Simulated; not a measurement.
Records of electronic-structure calculations.

```json
{"subject": "YbSe: relaxation and first checks", "lattice_ang": [[0.0, 2.8247, 2.8247], [2.8247, 0.0, 2.8247], [2.8247, 2.8247, 0.0]], "atoms": [["Yb", 0.0, 0.0, 0.0], ["Se", 0.5, 0.5, 0.5]], "method": "DFT LDA, scalar-relativistic, plane waves, PAW", "program": "unnamed code", "settings_of_one_run": "cutoff 420 eV, 14×14×14 k-mesh, Gaussian occupations, smearing width 0.1 eV", "cost": "4 runs, 30 s in all on 2 threads of Arm Neoverse V1, shared host (the runs of this entry)", "notes": "The database entry behind the starting cell is an old determination (1939). Spin–orbit coupling is left out, which can shift and split bands of the heavier elements. The run has no spin, although the cell holds d or f elements that can carry moments.", "results": {"volume_per_atom": "22.5 Å³", "gap_on_the_k_mesh_of_the_ground_state": "0 eV"}}
```

[Launcher and loader lines and one remark on files are left out of these logs.]

[Logs are printed without paths, hosts, clocks, repeated set-up lines and the standing remarks that a program may print on its own settings, such as how far it seeks lower states.]

[Hosts, paths, dates, database ids (printed as entryN), source tags and the programs' standing remarks are cut or masked in the printed files.]
